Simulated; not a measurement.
# Charge state −1 of F_i (void) in SiO2 (P3_121), part 2 of 2

Wanted: the geometry of F_i (void) at charge −1 in SiO2 (P3_121), and the states that it brings. We take a cell of 72 host atoms with 1 F put in.

Plane-wave PAW DFT, r2SCAN; relaxation and single points of a defect supercell at fixed charge in a uniform background.

So far. Step 2 (Relaxation, r2SCAN): Among the atoms that came to bonding distance: Si39–F73 1.72 Å (from 2.47).

## (3) Single point on the relaxed structure

Level of this step: plane-wave PAW DFT, r2SCAN; single point of a charged defect supercell on the structure relaxed with r2SCAN; PAW set soft_1.

The relaxed structure is kept and the sampling changed to a 2×2×2 shifted mesh. This run also reports how far each state near the gap is spread.

The sampling is now a 2×2×2 shifted mesh.

Input file qm1.point/input.yaml:

```yaml
crystal:
  checkpoint: "../qm1.relax.run"
  host: checkpoint
total_charge: -1
basis:
  ecutwfc: 500
  xc_grid: 2
hamiltonian:
  xc: r2scan
  pseudopotentials: { kind: paw, paw: { folder: soft_1 } }
kpoints:
  mp_grid: { grid: [2, 2, 2], shift: [0.5, 0.5, 0.5] }
scf:
  occupations: { method: fermi_dirac, width: 0.01 }
  max_iter: 60
output:
  forces: true
  eigenvalues: true
  charged_corrections:
    epsilon: [2.49, 2.49, 2.52]
    static_epsilon: [4.64, 4.64, 4.86]
    defect_position: [1.0, 0.173454, 0.083333]
  eigenstates: { localisation: true }
  populations: true
  band_densities: [{ bands: [v1, v1] }, { bands: [c1, c1] }]
  write_density: true
  write_potential: true
  volumetric_format: npy
  elf: true
checkpoint:
  read: "../qm1.relax.run"
  write: "../qm1.point.run"
  compress: false
  write_wavefunctions: false
  write_every: 100000
```

Started as:

```sh
dft run input.yaml --threads 4 --pin off --max-ram 7536MiB --backend cpu --events-out ev --progress --plain --runs-dir out
```

Numbers of over 12 decimals in the logs are rounded to 6 here.

The log of the run:

```text
[...]
crystal.checkpoint: the structure is that of <dir>, a `relax` run, at its step 11: its result, under r2scan at a charge of -1 e; 73 atoms read, 0 with a starting moment; crystal.structure_sha256 for this input is
[...]
Crystal: 73 atoms, lattice volume = 908.797 Å³
Basis set: ecut = 500 eV, 23025 PW (Γ), exchange–correlation on 144×144×160 points (8 copies of the dense FFT grid, shifted against one another)
Bands: 269, of which v1, the nominal top of the filled ones, is band 196 counted from 1 (195 counted from 0)
Symmetry: 1 space group operations
[...]
k-points: 4 of 8 (time reversal used)
[...]
SCF iter   4: F=-43525.573269 eV  HF=-43525.573269 eV  |F-HF|=1.13e-8  |Δ(HF+E_count)|=   5.53e-8  Δρ=1.83e-6  dr2=3.05e-8  dr2_τ=1.35e-9  ethr=2.55e-11  ⟨swp⟩=14.5  Hψ=8601  notcnv=0
SCF 1 converged in 4 iterations: F = -43525.573269 eV  dr2 = 3.05e-8
[...]
SCF converged after 4 iterations
Free energy (F): -43525.573269 eV
[...]
Internal energy: -43525.573269 eV  (E = F + TS)
E sigma→0 (E₀):  -43525.573269 eV
Fermi energy:    6.080087 eV
[...]
--- Forces (eV/Å), atoms counted from 1 ---
  atom   1  Si    -0.00339377     0.00311520     0.00010391
  atom   2  Si    -0.01025252     0.00472745    -0.00874779
  [... 2 atoms left out ...]
  atom   5  O     -0.00083430     0.00131737     0.00546163
  atom   6  O     -0.00601100     0.00598848     0.00315555
  atom   7  O     -0.00183233     0.00322931    -0.00902181
  [... 5 atoms left out ...]
  atom  13  O      0.00031340    -0.00165187     0.01358754
  [... 25 atoms left out ...]
  atom  39  Si    -0.00395220    -0.00431368     0.00871304
  [... 4 atoms left out ...]
  atom  44  O      0.01192529     0.00803673     0.00065209
  [... 9 atoms left out ...]
  atom  54  O     -0.00169390     0.00241488    -0.00688414
  [... 4 atoms left out ...]
  atom  59  O     -0.00596043     0.00916610     0.00444265
  [... 13 atoms left out ...]
  atom  73  F      0.00984139    -0.00072286    -0.00541723
  max |Σ_I F_I| component: 1.72e-3 eV/Å
[...]
F Makov-Payne    = n/a  (the rows are of the electrons' constant alone; dft place-levels tells what screens the charge)
[...]
--- Band table (eV) ---
[...]
[... further k-points left out ...]
--- Löwdin populations: 73 sites ---
  site symbol       q [e]
     0     Si      2.1989
     1     Si      2.2176
  [... 2 atoms left out ...]
     4      O      6.7964
     5      O      6.7883
     6      O      6.7879
  [... 5 atoms left out ...]
    12      O      6.7907
  [... 25 atoms left out ...]
    38     Si      2.2171
  [... 4 atoms left out ...]
    43      O      6.7941
  [... 9 atoms left out ...]
    53      O      6.7862
  [... 4 atoms left out ...]
    58      O      6.7947
  [... 13 atoms left out ...]
    72      F      7.5504
  spilling = 0.013518 (of n_electrons = 392.000000)
--- Band densities, each state counted as filled ---
  window                                       electrons  max residual (eV)  cut levels
  bands: [v1, v1]                               2.000000             1.6e-9           0
  bands: [c1, c1]                               2.000000             1.8e-4           0
```

The job ended after 1.9 min (4 threads of Arm Neoverse V1, shared host; peak memory 5.4 GiB).

Reading the cycles: dr2 is the Hartree energy of the density residual (eV), the measure of convergence; HF is the Harris–Foulkes estimate of the energy, which meets the free energy F at convergence.

Under r2SCAN at a 2×2×2 shifted mesh the largest force component on this structure is 0.02 eV/Å.

From eigenstates.tsv, first k-point; energies on the run's zero. The participation number counts the atoms that a state is spread over, of 73; bands count from 0.

```csv
spin,band,energy (eV),occupation,participation,largest share on,share
both,190,2.058,2.00,20.8,O43,0.10
both,191,2.210,2.00,11.0,F73,0.20
both,192,2.320,2.00,8.0,O43,0.25
both,193,2.327,2.00,9.2,O60,0.22
both,194,2.573,2.00,6.8,O60,0.25
both,195,3.052,2.00,4.5,O60,0.37
both,196,9.533,0.00,64.9,O32,0.02
both,197,10.177,0.00,48.9,O9,0.04
both,198,10.353,0.00,48.4,O69,0.04
both,199,10.457,0.00,64.2,O24,0.03
both,200,10.926,0.00,49.7,O42,0.04
```

Under r2SCAN at the first k-point of a 2×2×2 shifted mesh, the highest filled state is spread over 5 of 73 atoms, and the lowest empty one, 6.48 eV above it, is spread over 65 of 73 atoms.

Löwdin populations of the atoms near the centre, and their excess over far atoms of the same element, which can also hold differences between inequivalent host sites (the log counts sites from 0):

```csv
atom,distance from the centre (Å),electrons,excess
F73,0.41,7.550,-
Si39,2.13,2.217,0.010
O13,2.39,6.791,-0.005
O7,2.41,6.788,-0.008
Si1,2.43,2.199,-0.008
O54,2.54,6.786,-0.010
O6,2.58,6.788,-0.008
O59,2.60,6.795,-0.001
```

Smooth density of the highest filled band in the ac plane at fractional y = 0.173, through the centre, with atoms of O and Si and F within 0.45 Å of it.

Values in Å⁻³, 13 rows by 16 columns, each cell a mean:
```
0.00 0.00 0.00 0.00 0.00 0.00 0.00 0.00 0.00 0.00 0.00 0.00 0.00 0.00 0.00 0.00
0.00 0.00 0.00 0.00 0.00 0.00 0.00 0.00 0.00 0.00 0.00 0.00 0.00 0.00 0.00 0.00
0.00 0.00 0.00 0.00 0.00 0.00 0.00 0.00 0.00 0.00 0.00 0.00 0.00 0.00 0.00 0.00
0.00 0.00 0.00 0.00 0.00 0.00 0.00 0.00 0.00 0.00 0.00 0.00 0.00 0.00 0.00 0.00
0.00 0.00 0.00 0.00 0.00 0.00 0.00 0.00 0.00 0.00 0.00 0.00 0.00 0.00 0.00 0.00
0.00 0.00 0.00 0.00 0.00 0.00 0.00 0.00 0.00 0.00 0.00 0.00 0.00 0.00 0.00 0.00
0.00 0.00 0.00 0.00 0.00 0.00 0.00 0.00 0.00 0.00 0.00 0.00 0.00 0.00 0.00 0.00
0.00 0.00 0.00 0.00 0.00 0.00 0.00 0.00 0.00 0.00 0.00 0.00 0.00 0.00 0.00 0.00
0.00 0.00 0.00 0.00 0.00 0.00 0.00 0.00 0.00 0.00 0.00 0.00 0.00 0.01 0.00 0.01
0.01 0.00 0.00 0.00 0.00 0.00 0.00 0.00 0.00 0.00 0.00 0.00 0.00 0.00 0.01 0.02
0.01 0.00 0.00 0.00 0.00 0.00 0.00 0.00 0.00 0.00 0.00 0.00 0.00 0.00 0.01 0.03
0.05 0.00 0.00 0.00 0.00 0.00 0.00 0.00 0.00 0.00 0.00 0.00 0.00 0.00 0.01 0.24
0.01 0.00 0.00 0.00 0.00 0.00 0.00 0.00 0.00 0.00 0.00 0.00 0.00 0.00 0.01 0.04
```
Columns run along a (9.8 Å), rows up along c (10.8 Å). Atoms in or near the plane, at fractional coordinates: O at (0.14, 0.39), O at (0.22, 0.11), O at (0.14, 0.89), O at (0.21, 0.61), Si at (0.51, 0.33), O at (0.64, 0.40), O at (0.71, 0.10), O at (0.64, 0.89), O at (0.70, 0.62), F at (0.95, 0.10).

Smooth density of the lowest empty band in the ac plane at fractional y = 0.173, through the centre, with atoms of O and Si and F within 0.45 Å of it.

Values in units of 1e-3 Å⁻³, 13 rows by 16 columns, each cell a mean:
```
0.8 0.9 1.4 3.0 3.6 1.7 1.7 2.7 1.4 0.9 0.8 2.3 3.3 1.6 1.2 1.6
1.2 3.6 4.1 0.9 2.5 2.1 2.6 3.4 1.2 3.5 2.1 1.1 2.2 1.5 1.8 2.7
2.6 1.4 1.0 1.9 2.8 1.9 1.0 1.1 2.4 1.3 1.0 1.7 2.3 1.5 0.7 1.0
2.6 2.7 2.1 1.7 2.0 1.9 1.2 1.6 3.0 2.8 1.7 1.2 1.5 1.7 1.1 1.4
2.6 2.2 0.9 4.4 3.7 1.6 3.5 3.6 3.5 2.5 0.8 5.4 3.1 1.4 2.7 2.6
2.9 2.6 1.3 4.8 3.8 1.7 3.4 3.9 3.9 3.1 1.5 3.4 2.1 1.4 2.3 2.6
2.2 1.4 1.4 2.6 3.8 2.0 1.3 2.6 2.7 1.5 1.5 2.6 3.4 1.5 0.9 1.9
1.5 4.0 7.5 1.4 3.1 1.3 1.1 3.5 2.1 5.2 6.9 1.0 2.3 1.1 0.9 2.3
1.4 1.2 1.8 1.1 2.6 2.3 2.0 2.2 2.6 1.5 1.2 0.7 1.4 1.1 0.7 0.7
1.8 1.8 1.5 2.1 2.8 2.2 1.0 1.1 3.0 2.6 1.5 1.4 1.6 1.1 0.5 0.6
0.5 1.1 1.0 0.8 1.1 1.5 1.9 1.8 2.0 1.7 0.8 0.6 0.8 1.1 0.6 0.3
0.9 0.5 0.5 4.1 7.3 0.7 2.3 2.7 2.3 1.3 0.7 8.2 3.7 0.3 0.3 3.4
0.4 1.0 1.9 1.8 1.5 1.1 1.9 2.5 2.2 1.5 0.7 1.6 1.2 0.9 0.4 0.5
```
Columns run along a (9.8 Å), rows up along c (10.8 Å). Atoms in or near the plane, at fractional coordinates: O at (0.14, 0.39), O at (0.22, 0.11), O at (0.14, 0.89), O at (0.21, 0.61), Si at (0.51, 0.33), O at (0.64, 0.40), O at (0.71, 0.10), O at (0.64, 0.89), O at (0.70, 0.62), F at (0.95, 0.10).

Electrostatic potential energy in the ac plane at fractional y = 0.173, through the centre, with atoms of O and Si and F within 0.45 Å of it. With pseudopotentials it is smooth inside the atoms' cores, unlike the true potential.

Values in eV, 13 rows by 16 columns, each cell a mean:
```
  7  -1  -6  -4   0   7   7   6   7   1  -2  -3   1   7   8   6
-10 -19 -18   6   8   6  -3 -18  -7 -17 -13   7   8   7  -3 -19
-13   4   8  10   9   6  -6 -20  -8   5   9  10   9   7  -5 -22
  6   8  10   9   8   7   5   5   6   9  10   9   8   7   6   4
 10  10   7 -14  -7   7   8   9   9  10   5 -17  -7   7   8   9
 10   9   3 -19 -11   6   9   9   9   8   2 -18  -9   6   9  10
  8   7   0 -14  -9   4   8   8   8   7  -1 -14  -8   5   8   8
 -3 -17 -24  -2   3   6   3  -6  -4 -17 -25  -2   5   7   2  -8
-18  -7  -6   8   9   7  -6 -29 -26  -8  -6   8  10   7  -7 -28
  2   8  10  10   9   8   2  -8  -5   5  10  10   9   7   3  -2
  9  10  10   5   4   7   8   8   9  10  10   5   6   5   6   5
 -9  10   6 -21 -22   6   8   9  10  10   1 -27 -15   6  -1 -28
  6   8   1 -12  -6   6   9  10  10   9   3 -12  -3   7   8  -2
```
Columns run along a (9.8 Å; values clipped at the 3rd and 97th percentile), rows up along c (10.8 Å). Atoms in or near the plane, at fractional coordinates: O at (0.14, 0.39), O at (0.22, 0.11), O at (0.14, 0.89), O at (0.21, 0.61), Si at (0.51, 0.33), O at (0.64, 0.40), O at (0.71, 0.10), O at (0.64, 0.89), O at (0.70, 0.62), F at (0.95, 0.10).

## (4) Results

| Quantity | Value |
| --- | --- |
| charge | −1 |
| total moment | none, the run has no spin polarisation |
| energy gained in the first finished relaxation of this state as set up | 5.61 eV, from the start as set up |
| largest displacement from the places given at the start | 0.42 Å |
| neighbours of F73 | Si 1.72, O 2.30, O 2.32, O 2.42, O 2.61, O 2.65, O 2.69 Å |
| highest filled state at the first k-point | spread over 5 of 73 atoms |
| lowest empty state at the first k-point | 6.48 eV above it, spread over 65 of 73 atoms |

In words: At charge −1 the cell relaxes by 5.61 eV from its start (a figure that depends in part on that start) in its first finished relaxation; after the last one (r2SCAN) atoms stand up to 0.42 Å from the places given at the start; at the first k-point the highest filled state is spread over 5 of 73 atoms and the lowest empty one lies 6.48 eV above it. The energy fell by 5.614 eV from the randomly displaced start; against the sites as typed, F73 ends farthest off, by 0.42 Å, once the mean shift is taken out. Limits: r2SCAN makes the gap too small and tends to spread out bound carriers.

[Logs are printed without paths, hosts, clocks, repeated set-up lines and the standing remarks that a program may print on its own settings, such as how far it seeks lower states.]

[Hosts, paths, dates, database ids (printed as entryN), source tags and the programs' standing remarks are cut or masked in the printed files.]

[A defect's name tells the site on which it was built; relaxed atoms can leave that site.]

[For some hosts the program warned that the k-mesh of the response run may be too coarse for force constants and the static dielectric constant; such warnings are not shown here.]
